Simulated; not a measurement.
# V_C in C (Fd-3m), charge +2, part 2 of 2

One charge state (+2) of a vacancy in C (Fd-3m), run in a cell of 90 host atoms with 1 C taken out.

Plane-wave PAW DFT, PBEsol; relaxation and single points of a defect supercell at fixed charge in a uniform background.

So far: The starting structure; Geometry, PBEsol.

## Step 3: Single point

Level of this step: plane-wave PAW DFT, PBEsol; single point of a charged defect supercell on the structure relaxed with PBEsol; PAW set soft_1.

The relaxed structure is kept and the sampling changed to a 2×2×2 shifted mesh. This run also reports how far each state near the gap is spread.

The sampling is now a 2×2×2 shifted mesh.

File qp2.point/input.yaml:

```yaml
crystal:
  checkpoint: "../qp2.relax.run"
  host: checkpoint
total_charge: 2
basis:
  ecutwfc: 420
  xc_grid: 2
hamiltonian:
  xc: pbesol
  pseudopotentials: { kind: paw, paw: { folder: soft_1 }, xc_functional: pbe }
kpoints:
  mp_grid: { grid: [2, 2, 2], shift: [0.5, 0.5, 0.5] }
scf:
  occupations: { method: fermi_dirac, width: 0.01 }
  max_iter: 100
output:
  forces: true
  eigenvalues: true
  charged_corrections:
    epsilon: 5.87
    static_epsilon: 5.87
    defect_position: [0.416667, 0.416667, 0.45]
  eigenstates: { localisation: true }
  populations: true
checkpoint:
  read: "../qp2.relax.run"
  write: "../qp2.point.run"
  compress: false
  write_wavefunctions: false
  write_every: 100000
```

Command:

```bash
$ dft run input.yaml --threads 8 --pin off --max-ram 15073MiB --backend cpu --events-out ev --progress --plain --runs-dir out
```

Numbers of over 12 decimals in the logs are rounded to 6 here.

What it wrote:

```text
[...]
crystal.checkpoint: the structure is that of <dir>, a `relax` run, at its step 6: its result, under pbesol at a charge of 2 e; 89 atoms read, 0 with a starting moment; crystal.structure_sha256 for this input is
[...]
Crystal: 89 atoms, lattice volume = 504.914 Å³
Basis set: ecut = 420 eV, 9927 PW (Γ), exchange–correlation on 108×108×180 points (8 copies of the dense FFT grid, shifted against one another)
Bands: 266, of which v1, the nominal top of the filled ones, is band 177 counted from 1 (176 counted from 0)
Symmetry: 1 space group operations
[...]
k-points: 4 of 8 (time reversal used)
[...]
SCF iter   6: F=-21975.096080 eV  HF=-21975.096080 eV  |F-HF|=8.99e-9  |Δ(HF+E_count)|=   4.86e-8  Δρ=1.74e-6  dr2=1.70e-8  ethr=2.82e-11  ⟨swp⟩=11.5  Hψ=4671  notcnv=0
SCF 1 converged in 6 iterations: F = -21975.096080 eV  dr2 = 1.70e-8
[...]
SCF converged after 6 iterations
Free energy (F): -21975.096080 eV
[...]
Internal energy: -21975.096080 eV  (E = F + TS)
E sigma→0 (E₀):  -21975.096080 eV
Fermi energy:    13.140902 eV
[...]
--- Forces (eV/Å), atoms counted from 1 ---
  atom   1  C      0.01830326     0.02324346     0.05968268
  atom   2  C     -0.00254615     0.00126841    -0.07332631
  [... 23 atoms left out ...]
  atom  26  C      0.13433154    -0.12190193     0.28216210
  [... 11 atoms left out ...]
  atom  38  C     -0.09149128     0.08571633    -0.17463183
  [... 6 atoms left out ...]
  atom  45  C      0.06542827     0.07008083     0.37707010
  atom  46  C     -0.08494437    -0.08369771     0.23255560
  atom  47  C      0.12054097     0.11007944    -0.01661687
  [... 6 atoms left out ...]
  atom  54  C     -0.02580754    -0.03492704    -0.07010330
  atom  55  C     -0.08076575     0.10426477    -0.06362984
  [... 9 atoms left out ...]
  atom  65  C     -0.11586230     0.12799405     0.28104015
  [... 8 atoms left out ...]
  atom  74  C     -0.03616193    -0.02723625    -0.07460023
  atom  75  C      0.10426015    -0.08310210    -0.05778964
  [... 14 atoms left out ...]
  max |Σ_I F_I| component: 1.42e-5 eV/Å
--- Charged-cell corrections in eV (Makov–Payne, q = +2.000 e, ε = 5.870) ---
[...]
E_corr1          = +1.671352  (monopole, q²α_M/2εL)
[...]
--- Band table (eV) ---
[...]
[... further k-points left out ...]
--- Löwdin populations: 89 sites ---
  site symbol       q [e]
     0      C      3.9642
     1      C      3.9740
  [... 23 atoms left out ...]
    25      C      3.9632
  [... 11 atoms left out ...]
    37      C      3.9643
  [... 6 atoms left out ...]
    44      C      3.9172
    45      C      3.9029
    46      C      3.9639
  [... 6 atoms left out ...]
    53      C      3.9156
    54      C      3.9626
  [... 9 atoms left out ...]
    64      C      3.9631
  [... 8 atoms left out ...]
    73      C      3.9156
    74      C      3.9626
  [... 14 atoms left out ...]
  spilling = 0.003452 (of n_electrons = 354.000000)
```

The job ended after 11 s (8 threads of Intel Xeon 6975P-C (Granite Rapids), shared host; peak memory 2.8 GiB).

In the SCF lines HF is the Harris–Foulkes energy and dr2 the Hartree energy of the density residual, in eV; the loop may stop once dr2 is under the threshold and the program's other checks hold. Hψ counts applications of the Hamiltonian.

Under PBEsol at a 2×2×2 shifted mesh the largest force component on this structure is 0.38 eV/Å, so it isn't at rest in these settings.

From eigenstates.tsv, first k-point; energies on the run's zero. The participation number counts the atoms that a state is spread over, of 89; bands count from 0.

```
spin  band  energy (eV)  occupation  participation  largest share on  share
both   171       11.457        2.00           71.8               C74   0.03
both   172       11.708        2.00           74.8               C45   0.03
both   173       12.012        2.00           67.7               C28   0.03
both   174       12.197        2.00           65.7               C88   0.03
both   175       12.659        2.00           59.9                C2   0.02
both   176       12.666        2.00           56.1               C46   0.08
both   177       14.074        0.00            8.9               C45   0.30
both   178       14.324        0.00            9.9               C46   0.28
both   179       14.546        0.00            6.3               C54   0.27
both   180       17.682        0.00           85.8                C6   0.02
both   181       17.892        0.00           81.6               C15   0.02
```

Under PBEsol at the first k-point of a 2×2×2 shifted mesh, the highest filled state is spread over 56 of 89 atoms, and the lowest empty one, 1.41 eV above it, is spread over 9 of 89 atoms.

Löwdin populations of the atoms near the centre, and their excess over far atoms of the same element, which can also hold differences between inequivalent host sites (the log counts sites from 0):

| atom | distance from the centre (Å) | electrons | excess |
| --- | --- | --- | --- |
| C74 | 1.69 | 3.916 | -0.055 |
| C54 | 1.69 | 3.916 | -0.055 |
| C45 | 1.70 | 3.917 | -0.054 |
| C46 | 1.71 | 3.903 | -0.068 |
| C65 | 2.49 | 3.963 | -0.008 |
| C47 | 2.49 | 3.964 | -0.007 |
| C26 | 2.49 | 3.963 | -0.008 |
| C75 | 2.49 | 3.963 | -0.008 |

From the caveats of place-levels on the PBEsol run of this state at a 2×2×2 shifted mesh, each cut to its opening words:

- charge +2: it parts from the run at its places by a charge that spreads by about 1.2 Å along one vector (1.1 Å or more is wide), by its potential at epsilon 5.87, taken [...]
- charge +2: a band-filling correction moves a carrier to the host's band edge, which changes its energy by -0.418 eV
- charge +2: its alignment with the host at atomic sites is doubtful: the mean over the far sites moves by -0.0530 eV from their farther parts to their nearer, more than [...]

## Step 4: Results

- charge: +2
- total moment: none, the run has no spin polarisation
- energy gained in the first finished relaxation of this state as set up: 6.70 eV, from the randomly displaced start
- largest displacement from the ideal sites: 0.18 Å
- atoms nearest to the centre: C 1.69, C 1.69, C 1.70, C 1.71, C 2.49, C 2.49, C 2.49, C 2.49, C 2.49, C 2.49, C 2.49, C 2.49, C 2.49, C 2.50 Å
- highest filled state at the first k-point: spread over 56 of 89 atoms
- lowest empty state at the first k-point: 1.41 eV above it, spread over 9 of 89 atoms

What this shows: At charge +2 the cell relaxes by 6.70 eV from its start (a figure that depends in part on that start) in its first finished relaxation; after the last one (PBEsol) atoms stand up to 0.18 Å from the ideal sites; at the first k-point the highest filled state is spread over 56 of 89 atoms and the lowest empty one lies 1.41 eV above it. place-levels (PBEsol) holds charge +2 at 0 μB, and puts (+2/+1) at 0.00 eV (with band filling) above the valence top, with a gap of 3.99 eV. The energy fell by 6.703 eV from the randomly displaced start; against the sites as typed, C46 ends farthest off, by 0.18 Å, once the mean shift is taken out. Against a neutral run at the same places, place-levels reads the difference in charge as wide (1.22 Å where it is widest against the cell, wide from 1.07 Å); the carrier so read can be that of either run. Under PBEsol at a 2×2×2 shifted mesh, the place-levels run that reads this state adds a band-filling term of -0.42 eV, which it does where it finds carriers beyond a band edge of the host. What this leaves open: the images are only 7.5 Å apart; PBEsol makes the gap too small and tends to spread out bound carriers; force components of up to 0.38 eV/Å remain in a run at the final settings.

[Logs are printed without paths, hosts, clocks, repeated set-up lines and the standing remarks that a program may print on its own settings, such as how far it seeks lower states.]

[Hosts, paths, dates, database ids (printed as entryN), source tags and the programs' standing remarks are cut or masked in the printed files.]

[A defect's name tells the site on which it was built; relaxed atoms can leave that site.]

[For some hosts the program warned that the k-mesh of the response run may be too coarse for force constants and the static dielectric constant; such warnings are not shown here.]
